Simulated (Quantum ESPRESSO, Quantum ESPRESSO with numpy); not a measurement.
# Carriers in GaAs (3C polytype, cell built by hand), part 6 of 6

Aim: where do the bands of GaAs (3C polytype, cell built by hand) have their extrema, how heavy are electrons and holes, and what Seebeck coefficient follows?

Quantum ESPRESSO 7.5; DFT PBEsol, scalar-relativistic, plane waves, GBRV ultrasoft pseudopotentials.

So far. Step 4 (Ground state): At this level the gap is 0.44 eV on the k-mesh of the self-consistent run, which can miss the band edges. Step 6 (Bands along a path): On this path the gap is direct, 0.44 eV, with the valence top at Γ and the conduction bottom at Γ. The relaxed cell has a = 5.656 Å (conventional setting).

## Step 9: Curvature at the band edges

The curvature is taken from levels at small steps around each extremum, in 13 directions and at two step lengths.

Input file bands.in:

```
&CONTROL
  verbosity = 'high'
  calculation = 'bands'
  prefix      = 'x'
  outdir      = './tmp'
  pseudo_dir  = './pseudo'
/
&SYSTEM
  nbnd = 20
  ibrav       = 0
  nat         = 2
  ntyp        = 2
  ecutwfc     = 45.0
  ecutrho     = 270.0
  occupations = 'fixed'
/
&ELECTRONS
  diago_full_acc = .true.
  diago_thr_init = 1.0d-9
  conv_thr         = 1.0d-12
  mixing_beta      = 0.7
  electron_maxstep = 100
/
ATOMIC_SPECIES
 Ga     69.7230  Ga.upf
 As     74.9216  As.upf
CELL_PARAMETERS angstrom
     0.000000000    2.828000688    2.828000688
     2.828000688    0.000000000    2.828000688
     2.828000688    2.828000688    0.000000000
ATOMIC_POSITIONS crystal
 Ga     0.000000000   0.000000000   0.000000000
 As     0.750000000   0.750000000   0.750000000
K_POINTS crystal
 212
   0.000000000  0.000000000  0.000000000 1
   0.000000000  0.003600722  0.003600722 1
   0.003600722  0.000000000  0.003600722 1
   0.003600722  0.003600722  0.000000000 1
   0.002546095  0.002546095  0.005092190 1
  -0.002546095  0.002546095  0.000000000 1
   0.002546095  0.005092190  0.002546095 1
  -0.002546095  0.000000000  0.002546095 1
      [... 204 more points cut here ...]
```

Launch:

```console
> OMP_NUM_THREADS=1 mpirun -n 4 pw.x -nk 4 -in bands.in > bands.out
```

What it wrote:

```text
[banner, memory and clock lines left out]
Program PWSCF v.7.5

     Atomic positions and unit cell read from directory:
     ./tmp/x.save/

     Message from routine setup:
     using ibrav=0 with symmetry is DISCOURAGED, use correct ibrav instead

     G-vector sticks info

     bravais-lattice index     =            0
     lattice parameter (alat)  =       7.5578  a.u.
     unit-cell volume          =     305.2566 (a.u.)^3
     number of atoms/cell      =            2
     number of atomic types    =            2
     number of electrons       =        24.00
     number of Kohn-Sham states=           20
     kinetic-energy cutoff     =      45.0000  Ry
     charge density cutoff     =     270.0000  Ry
     Exchange-correlation= SLA  PW   PSX  PSC
                           (   1   4  10   8   0   0   0)

     celldm(1)=   7.557765  celldm(2)=   0.000000  celldm(3)=   0.000000
     celldm(4)=   0.000000  celldm(5)=   0.000000  celldm(6)=   0.000000

     crystal axes: (cart. coord. in units of alat)
               a(1) = (   0.000000   0.707107   0.707107 )
               a(2) = (   0.707107   0.000000   0.707107 )
               a(3) = (   0.707107   0.707107   0.000000 )

     reciprocal axes: (cart. coord. in units 2 pi/alat)
               b(1) = ( -0.707107  0.707107  0.707107 )
               b(2) = (  0.707107 -0.707107  0.707107 )
               b(3) = (  0.707107  0.707107 -0.707107 )

     PseudoPot. # 1 for Ga read from file:
     ./pseudo/Ga.upf
     Pseudo is Ultrasoft + core correction, Zval = 19.0
     Using radial grid of  871 points,  6 beta functions with:
                l(1) =   0
                l(2) =   0
                l(3) =   1
                l(4) =   1
                l(5) =   2
                l(6) =   2
     Q(r) pseudized with  8 coefficients,  rinner =    1.250   1.250   1.250
                                                       1.250   1.250

     PseudoPot. # 2 for As read from file:
     ./pseudo/As.upf
     Pseudo is Ultrasoft + core correction, Zval =  5.0
     Using radial grid of  875 points,  6 beta functions with:
                l(1) =   0
                l(2) =   0
                l(3) =   1
                l(4) =   1
                l(5) =   2
                l(6) =   2
     Q(r) pseudized with  8 coefficients,  rinner =    1.300   1.300   1.300
                                                       1.300   1.300

     atomic species   valence    mass     pseudopotential
     Ga               19.00    69.72300     Ga( 1.00)
     As                5.00    74.92160     As( 1.00)

     24 Sym. Ops. (no inversion) found

   Cartesian axes

     site n.     atom                  positions (alat units)
         1        Ga     tau(   1) = (   0.0000000   0.0000000   0.0000000  )
         2        As     tau(   2) = (   1.0606602   1.0606602   1.0606602  )

   Crystallographic axes

     site n.     atom                  positions (cryst. coord.)
         1        Ga     tau(   1) = (  0.0000000  0.0000000  0.0000000  )
         2        As     tau(   2) = (  0.7500000  0.7500000  0.7500000  )

     number of k points=   212
                       cart. coord. in units 2pi/alat
        k(    1) = (   0.0000000   0.0000000   0.0000000), wk =   0.0094340
        k(    2) = (   0.0050922   0.0000000  -0.0000000), wk =   0.0094340
        k(    3) = (   0.0000000   0.0050922  -0.0000000), wk =   0.0094340
        k(    4) = (  -0.0000000   0.0000000   0.0050922), wk =   0.0094340
        k(    5) = (   0.0036007   0.0036007   0.0000000), wk =   0.0094340
        k(    6) = (   0.0036007  -0.0036007   0.0000000), wk =   0.0094340
        [...]

                       cryst. coord.
        k(    1) = (   0.0000000   0.0000000   0.0000000), wk =   0.0094340
        k(    2) = (  -0.0000000   0.0036007   0.0036007), wk =   0.0094340
        k(    3) = (   0.0036007  -0.0000000   0.0036007), wk =   0.0094340
        k(    4) = (   0.0036007   0.0036007  -0.0000000), wk =   0.0094340
        k(    5) = (   0.0025461   0.0025461   0.0050922), wk =   0.0094340
        k(    6) = (  -0.0025461   0.0025461  -0.0000000), wk =   0.0094340
        [...]

     Dense  grid:    22995 G-vectors     FFT dimensions: (  40,  40,  40)

     Smooth grid:    12387 G-vectors     FFT dimensions: (  36,  36,  36)

     Dynamical RAM for                 wfc:       0.47 MB

     Dynamical RAM for     wfc (w. buffer):       0.47 MB

     Dynamical RAM for           str. fact:       0.70 MB

     Dynamical RAM for           local pot:       0.00 MB

     Dynamical RAM for          nlocal pot:       0.85 MB

     Dynamical RAM for                qrad:       2.64 MB

     Dynamical RAM for          rho,v,vnew:       2.52 MB

     Dynamical RAM for           G-vectors:       1.41 MB

     Dynamical RAM for          h,s,v(r/c):       0.07 MB

     Dynamical RAM for          <psi|beta>:       0.01 MB

     Dynamical RAM for                 psi:       0.95 MB

     Dynamical RAM for                hpsi:       0.95 MB

     Dynamical RAM for                spsi:       0.95 MB

     Dynamical RAM for      wfcinit/wfcrot:       0.96 MB

     Dynamical RAM for           addusdens:      16.66 MB

     The potential is recalculated from file :
     ./tmp/x.save/charge-density

     Starting wfcs are   16 randomized atomic wfcs +    4 random wfcs

     Band Structure Calculation
     Davidson diagonalization with overlap

     Computing kpt #:     1  of    53 on this pool

     Computing kpt #:     2  of    53 on this pool

     Computing kpt #:     3  of    53 on this pool

     Computing kpt #:     4  of    53 on this pool

     Computing kpt #:     5  of    53 on this pool

     Computing kpt #:     6  of    53 on this pool

     Computing kpt #:     7  of    53 on this pool

     Computing kpt #:     8  of    53 on this pool

     Computing kpt #:     9  of    53 on this pool
     c_bands:  1 eigenvalues not converged

     Computing kpt #:    10  of    53 on this pool

     Computing kpt #:    11  of    53 on this pool

     Computing kpt #:    12  of    53 on this pool

     Computing kpt #:    13  of    53 on this pool

     Computing kpt #:    14  of    53 on this pool

     Computing kpt #:    15  of    53 on this pool

     Computing kpt #:    16  of    53 on this pool

[...]
c_bands:  1 eigenvalues not converged

[...]
Computing kpt #:    46  of    53 on this pool

     Computing kpt #:    47  of    53 on this pool

     Computing kpt #:    48  of    53 on this pool

     Computing kpt #:    49  of    53 on this pool

     Computing kpt #:    50  of    53 on this pool

     Computing kpt #:    51  of    53 on this pool

     Computing kpt #:    52  of    53 on this pool

     Computing kpt #:    53  of    53 on this pool

     ethr =  1.00E-09,  avg # of iterations = 62.1

     End of band structure calculation

          k = 0.0000 0.0000 0.0000 (  1471 PWs)   bands (ev):

   -86.9824 -86.9824 -86.9824  -7.5958  -7.5958  -7.5958  -7.5153  -7.5153
    -5.6089   7.1399   7.1399   7.1399   7.5817  10.8402  10.8402  10.8402
    14.5727  17.2724  17.2724  18.6229

          k = 0.0051 0.0000-0.0000 (  1471 PWs)   bands (ev):

   -86.9824 -86.9824 -86.9824  -7.5958  -7.5958  -7.5958  -7.5153  -7.5153
    -5.6087   7.1305   7.1392   7.1392   7.5910  10.8394  10.8412  10.8412
    14.5740  17.2674  17.2726  18.6233

          k = 0.0000 0.0051-0.0000 (  1471 PWs)   bands (ev):

   -86.9824 -86.9824 -86.9824  -7.5958  -7.5958  -7.5958  -7.5153  -7.5153
    -5.6087   7.1305   7.1392   7.1392   7.5910  10.8394  10.8412  10.8412
    14.5740  17.2674  17.2726  18.6233

          k =-0.0000 0.0000 0.0051 (  1471 PWs)   bands (ev):

   -86.9824 -86.9824 -86.9824  -7.5958  -7.5958  -7.5958  -7.5153  -7.5153
    -5.6087   7.1305   7.1392   7.1392   7.5910  10.8394  10.8412  10.8412
    14.5740  17.2674  17.2726  18.6233

     [... levels at further points cut ...]
          k = 0.0110-0.0110-0.0110 (  1471 PWs)   bands (ev):

   -86.9824 -86.9824 -86.9824  -7.5960  -7.5957  -7.5957  -7.5153  -7.5153
    -5.6060   7.0225   7.1356   7.1356   7.6871  10.8431  10.8466  10.8466
    14.5910  17.2395  17.2395  18.6032

     XML data file, pseudopotentials, collected wavefunctions
```

The job ended after 27 s (4 MPI ranks of Arm Neoverse V2, shared host; peak memory 0.09 GiB).

Numbers from this step:

```yaml
gap: 0.4418 eV
least_direct_gap_at_the_extrema: 0.4418 eV
```

Principal masses from central differences at 0.008 and 0.03 1/Å; none where several bands meet, where no mass tensor could be fitted or where the gap at the point is too small for a parabola; 0.04 and 0.08 1/Å away from Γ, extrapolated to zero step, since the plane-wave count jumps with k. Band extrema:

```csv
band,point,k1,k2,k3,valleys in the zone,degeneracy,E - E_VBM (eV),direct gap there (eV),m1 (m_e),m2 (m_e),m3 (m_e),DOS mass of one valley (m_e),conductivity mass (m_e),non-parabolicity (1/eV)
conduction,Γ,0,0,0,1,1,0.4418,0.4418,0.0261,0.0261,0.0261,0.0261,0.0261,2.2
conduction,L,0,0,-0.5,4,1,0.9245,2.069,0.0991,0.0991,1.67,0.254,0.144,0.35
conduction,Γ-X 0.86,0,0.4301,0.4301,6,1,1.311,3.92,0.213,0.213,1.11,0.37,0.292,-
valence,Γ,0,0,0,1,3,0,0.4418,-,-,-,-,-,-
```

Cartesian directions of the cell. Directional masses, by row:

| band | point | branch from the edge | offset from the edge (eV) | m along 100 (m_e) | m along 010 (m_e) | m along 001 (m_e) | m along 110 (m_e) | m along 101 (m_e) | m along 011 (m_e) | m along 111 (m_e) |
| --- | --- | --- | --- | --- | --- | --- | --- | --- | --- | --- |
| conduction | Γ | 1 | 0 | 0.0261 | 0.0261 | 0.0261 | 0.0262 | 0.0262 | 0.0262 | 0.0262 |
| conduction | L | 1 | 0 | 0.144 | 0.144 | 0.144 | 0.266 | 0.0992 | 0.0992 | 0.111 |
| conduction | Γ-X 0.86 | 1 | 0 | 1.12 | 0.213 | 0.213 | 0.358 | 0.358 | 0.214 | 0.292 |
| valence | Γ | 1 | 0 | 0.34 | 0.34 | 0.34 | 2.45 | 2.45 | 2.45 | 0.8 |
| valence | Γ | 2 | 0 | 0.34 | 0.34 | 0.34 | 0.34 | 0.34 | 0.34 | 0.8 |
| valence | Γ | 3 | 0 | 0.026 | 0.026 | 0.026 | 0.0245 | 0.0245 | 0.0245 | 0.024 |

The band alignment (eV, zero at the valence-band maximum):

```
                     energy (eV)
       conduction Γ         0.44
       conduction L         0.92
conduction Γ-X 0.86         1.31
          valence Γ         0.00
          valence Γ         0.00
          valence Γ         0.00
```

The refined gap is 0.442 eV, within a few meV of the value on the ground-state mesh. The valence top is threefold here, which spin–orbit coupling would split.

## Step 10: Transport from the interpolated bands

The bands are interpolated by star functions and summed on a fine mesh. With rigid bands and one relaxation time τ, the Seebeck coefficient is free of τ and the conductivities scale with it.

This step: DFT PBEsol, scalar-relativistic, plane waves, GBRV ultrasoft pseudopotentials (Quantum ESPRESSO with numpy post-processing).

This step gave:

```yaml
hole_density_of_states_mass_at_300_k: 1.1 m_e, all valleys
electron_density_of_states_mass_at_300_k: 0.0451 m_e, all valleys; rough where light
gap_used: 0.4418 eV
```

Rigid bands, constant relaxation time; rows that the mesh does not resolve are left out; x, y and z agree. Transport, by row:

| T (K) | doping (cm^-3, + holes) | mu - E_VBM (eV) | S x (uV/K) | sigma/tau x (1/(Ω m s)) | kappa_e/tau x (W/(m K s)) | S² sigma/tau x (W/(m K² s)) | R_H, B along z (cm³/C) | Lorenz number (1e-8 V²/K²) | conductivity mass (m_e) | minority/majority carriers | mean S with tau ~ 1/DOS (uV/K) |
| --- | --- | --- | --- | --- | --- | --- | --- | --- | --- | --- | --- |
| 300 | -1.00e21 | 1.347 | -29.6 | 1.35e20 | 9.99e14 | 1.19e11 | -0.0051 | 2.46 | 0.208 | 6.80e-25 | 17.8 |
| 300 | -3.00e20 | 1.128 | -42.1 | 5.19e19 | 3.67e14 | 9.20e10 | -0.0179 | 2.35 | 0.163 | 1.10e-20 | -18.8 |
| 300 | -1.00e20 | 1.007 | -69.8 | 2.09e19 | 1.53e14 | 1.02e11 | -0.0586 | 2.44 | 0.135 | 3.50e-18 | 21.5 |
| 300 | 1.00e17 | 0.1466 | 735.9 | 7.28e15 | 4.60e10 | 3.95e9 | 82.4 | 2.1 | 0.387 | 2.60e-5 | 629.4 |
| 300 | 1.00e18 | 0.0868 | 538.2 | 7.29e16 | 4.43e11 | 2.11e10 | 8.24 | 2.02 | 0.386 | 2.60e-7 | 466.4 |
| 300 | 3.00e18 | 0.0578 | 444.1 | 2.20e17 | 1.33e12 | 4.33e10 | 2.73 | 2.02 | 0.385 | 2.80e-8 | 373.2 |
| 300 | 1.00e19 | 0.0247 | 342.2 | 7.39e17 | 4.44e12 | 8.66e10 | 0.807 | 2 | 0.381 | 2.40e-9 | 273.7 |
| 300 | 3.00e19 | -0.0089 | 252.4 | 2.27e18 | 1.33e13 | 1.45e11 | 0.257 | 1.96 | 0.372 | 2.10e-10 | 191.4 |
| 300 | 1.00e20 | -0.056 | 158.9 | 7.95e18 | 4.47e13 | 2.01e11 | 0.0694 | 1.87 | 0.354 | 1.00e-11 | 122.7 |
| 300 | 3.00e20 | -0.1259 | 79.5 | 2.44e19 | 1.53e14 | 1.54e11 | 0.0205 | 2.09 | 0.347 | 2.30e-13 | 58.6 |
| 300 | 1.00e21 | -0.282 | 36.9 | 7.20e19 | 5.19e14 | 9.79e10 | 0.00564 | 2.4 | 0.392 | 1.70e-16 | 19.1 |
| 600 | -1.00e21 | 1.329 | -57.2 | 1.32e20 | 1.98e15 | 4.30e11 | -0.00518 | 2.5 | 0.214 | 6.30e-13 | 13.1 |
| 600 | -3.00e20 | 1.115 | -82.7 | 5.05e19 | 7.11e14 | 3.45e11 | -0.0181 | 2.35 | 0.167 | 1.30e-10 | -8.9 |
| 600 | -1.00e20 | 0.9824 | -117.3 | 2.02e19 | 3.23e14 | 2.78e11 | -0.0601 | 2.66 | 0.139 | 5.20e-9 | 67.6 |
| 600 | -3.00e19 | 0.8631 | -109.9 | 8.20e18 | 1.77e14 | 9.90e10 | -0.22 | 3.6 | 0.103 | 1.70e-7 | 39.3 |
| 600 | 1.00e17 | 0.3249 | -112 | 5.32e16 | 9.03e12 | 6.67e8 | -45.6 | 28.3 | - | 0.42 | -345.9 |
| 600 | 1.00e18 | 0.2335 | 521.8 | 8.57e16 | 6.24e12 | 2.33e10 | 2.38 | 12.1 | 0.333 | 0.013 | -379.3 |
| 600 | 3.00e18 | 0.177 | 512.6 | 2.36e17 | 4.36e12 | 6.20e10 | 2.07 | 3.08 | 0.359 | 0.0014 | -24.8 |
| 600 | 1.00e19 | 0.1136 | 420 | 7.79e17 | 8.58e12 | 1.37e11 | 0.67 | 1.84 | 0.362 | 1.30e-4 | 297.4 |
| 600 | 3.00e19 | 0.0534 | 327 | 2.34e18 | 2.44e13 | 2.51e11 | 0.222 | 1.73 | 0.361 | 1.30e-5 | 272.5 |
| 600 | 1.00e20 | -0.0205 | 225.9 | 7.86e18 | 8.32e13 | 4.01e11 | 0.0645 | 1.76 | 0.359 | 9.60e-7 | 184.9 |
| 600 | 3.00e20 | -0.1096 | 139.2 | 2.34e19 | 2.70e14 | 4.53e11 | 0.0203 | 1.92 | 0.362 | 5.70e-8 | 104.6 |
| 600 | 1.00e21 | -0.2734 | 71.5 | 7.13e19 | 9.65e14 | 3.64e11 | 0.00559 | 2.26 | 0.395 | 7.20e-10 | 40.7 |
| 900 | -3.00e20 | 1.089 | -121.3 | 4.82e19 | 1.06e15 | 7.10e11 | -0.0186 | 2.44 | 0.175 | 4.80e-7 | 22.5 |
| 900 | -1.00e20 | 0.9421 | -158.5 | 1.93e19 | 4.99e14 | 4.84e11 | -0.0622 | 2.88 | 0.146 | 9.60e-6 | 51.6 |
| 900 | -3.00e19 | 0.8009 | -165 | 7.57e18 | 2.61e14 | 2.06e11 | -0.231 | 3.83 | 0.112 | 2.00e-4 | -1.9 |
| 900 | -1.00e19 | 0.6662 | -162.2 | 3.36e18 | 1.16e14 | 8.83e10 | -0.696 | 3.86 | 0.0842 | 0.0033 | -66.2 |
| 900 | -1.00e18 | 0.4559 | -195.8 | 6.88e17 | 4.90e13 | 2.64e10 | -3.97 | 7.92 | - | 0.34 | -177.6 |
| 900 | -1.00e17 | 0.4145 | -154 | 4.88e17 | 5.93e13 | 1.16e10 | -5.14 | 13.5 | - | 0.9 | -210.1 |
| 900 | 1.00e17 | 0.4054 | -136.1 | 4.57e17 | 6.23e13 | 8.46e9 | -5.31 | 15.2 | - | 0.9 | -218.3 |
| 900 | 1.00e18 | 0.368 | -18.7 | 3.71e17 | 7.43e13 | 1.29e8 | -5.1 | 22.3 | - | 0.36 | -251.6 |
| 900 | 3.00e18 | 0.3102 | 246 | 3.77e17 | 7.48e13 | 2.28e10 | -1.87 | 22 | - | 0.085 | -291.9 |
| 900 | 1.00e19 | 0.2221 | 418 | 8.13e17 | 4.51e13 | 1.42e11 | 0.363 | 6.16 | 0.35 | 0.0092 | -242.5 |
| 900 | 3.00e19 | 0.1348 | 367.9 | 2.31e18 | 4.74e13 | 3.12e11 | 0.198 | 2.28 | 0.367 | 0.001 | 72.5 |
| 900 | 1.00e20 | 0.032 | 271.3 | 7.62e18 | 1.25e14 | 5.61e11 | 0.0613 | 1.82 | 0.37 | 8.10e-5 | 198.5 |
| 900 | 3.00e20 | -0.0798 | 183.1 | 2.25e19 | 3.83e14 | 7.54e11 | 0.0198 | 1.89 | 0.376 | 6.40e-6 | 138.3 |
| 900 | 1.00e21 | -0.2588 | 103.5 | 7.00e19 | 1.34e15 | 7.51e11 | 0.00548 | 2.13 | 0.402 | 1.90e-7 | 64.3 |

Mean of the diagonal. Table of Seebeck coefficient by p-type doping:

| p-type doping (cm^-3) | 300 K (μV/K) | 600 K (μV/K) | 900 K (μV/K) |
| --- | --- | --- | --- |
| 1.0e17 | 736 | -112 | -136 |
| 1.0e18 | 538 | 522 | -18.7 |
| 3.0e18 | 444 | 513 | 246 |
| 1.0e19 | 342 | 420 | 418 |
| 3.0e19 | 252 | 327 | 368 |
| 1.0e20 | 159 | 226 | 271 |
| 3.0e20 | 79.5 | 139 | 183 |
| 1.0e21 | 36.9 | 71.5 | 104 |

Density of states against energy, zero at the valence-band maximum; read off at these points:

| energy (eV) | density of states (states/eV/cell) |
| --- | --- |
| -1.50 | 1.36 |
| -1.44 | 1.34 |
| -1.40 | 1.37 |
| -1.30 | 1.24 |
| -1.20 | 1.26 |
| -1.10 | 1.09 |
| -1.00 | 0.814 |
| -0.94 | 0.83 |
| -0.90 | 0.716 |
| -0.80 | 0.606 |
| -0.70 | 0.540 |
| -0.60 | 0.459 |
| -0.50 | 0.366 |
| -0.40 | 0.339 |
| -0.30 | 0.277 |
| -0.20 | 0.196 |
| -0.10 | 0.139 |
| 0.00 | 0.014 |
| 0.10 | 0 |
| 0.20 | 0 |
| 0.30 | 0 |
| 0.40 | 0 |
| 0.50 | 0 |
| 0.60 | 0.00400 |
| 0.70 | 0.00100 |
| 0.80 | 0.004 |
| 0.90 | 0.003 |
| 1.00 | 0.058 |
| 1.10 | 0.064 |
| 1.20 | 0.124 |
| 1.30 | 0.146 |
| 1.40 | 0.282 |
| 1.50 | 0.472 |
| 1.60 | 0.616 |
| 1.70 | 0.721 |
| 1.80 | 0.837 |
| 1.90 | 0.924 |
| 1.92 | 1.06 |

The hot, lightly doped rows show conduction by both carriers. Its onset is set by the gap, which a semilocal level does not get right.

Settings: bands on 18×18×18 points, 1247 star functions (5 a point), sums on 108×108×108; no shift of the gap.

The thermal density-of-states mass of electrons, 0.045 mₑ, differs from 0.026 mₑ from the curvature and the valley count: the sum on the mesh is rough for so light a band.

## Step 11: Summary of results

* gap: 0.442 eV, direct
* valence-band maximum: Γ
* conduction-band minimum: Γ
* electron masses (mₑ): 0.0261, 0.0261, 0.0261
* hole masses along [100], from the top branch down (mₑ): 0.34, 0.34, 0.026
* hole masses along [111], from the top branch down (mₑ): 0.8, 0.8, 0.024
* Seebeck coefficient at 300 K, p-type 1e19 cm⁻³ (x, y, z): 342, 342, 342 µV/K

**Reading.** GaAs (3C polytype, cell built by hand) has a direct gap of 0.44 eV at this level, from Γ to Γ, with conductivity masses of 0.026 mₑ (from the curvature) for electrons and 0.39 mₑ (thermal average) for holes. The conduction valley is nearly isotropic. It turns non-parabolic quickly (2.2 per eV), so the mass rises with filling. The valence top is 3-fold degenerate, so holes have several branches whose masses depend on direction. Spin–orbit coupling, left out here, would split a branch off, which lowers the hole density of states and the p-type Seebeck coefficient. At 1e20 cm⁻³ and 300 K the power factor over τ is larger for holes, by a factor of 2.0; equal relaxation times are assumed, which favours heavy bands. At low doping and high temperature, carriers excited across this gap cut the Seebeck coefficient and raise the Lorenz number. In a two-band k·p picture mₑ/m* = 1 + E_P/E_g, which gives a Kane energy of 16 eV: the mass scales with the gap, so a level that opens the gap makes the electrons heavier. Between 1e17 and 1e18 cm⁻³ the Seebeck coefficient of holes falls by 198 µV/K, the (k/e) ln 10 = 198 µV/K a decade of a non-degenerate gas. Semilocal functionals usually give gaps that are too small, and light masses that are too light along with them. Spin–orbit coupling is left out, which can shift and split bands of the heavier elements. The cell was built by hand with ideal stacking and relaxed free-standing, without a substrate.

Calculation against experiment:

| quantity | measured | PBEsol GBRV ultrasoft, Quantum ESPRESSO |
| --- | --- | --- |
| lattice constant a (Å) | 5.653 | 5.656 (+0.1 %) |
| band gap (direct gap) (eV) | 1.418 | 0.44 (-0.98 eV) |

Measured values from pmc:9457441 (2022) and arxiv:0805.2212 (2008).

How well it matches: The lattice constant a is off by +0.1 %: good agreement. The band gap is off by -0.98 eV: a clear miss. Local and semilocal functionals usually give gaps below the measured ones. An optical gap can lie under the band gap by the exciton's binding. Zero-point and thermal motion shift the measured gap. The grades are ours: good and fair within 0.7 and 1.5 % for the lattice constant a. For lattice constants the calculation has a static lattice, without zero-point motion or thermal expansion.

[Launcher and loader lines and one remark on files are left out of these logs.]

[Logs are printed without paths, hosts, clocks, repeated set-up lines and the standing remarks that a program may print on its own settings, such as how far it seeks lower states.]

[Hosts, paths, dates, database ids (printed as entryN), source tags and the programs' standing remarks are cut or masked in the printed files.]
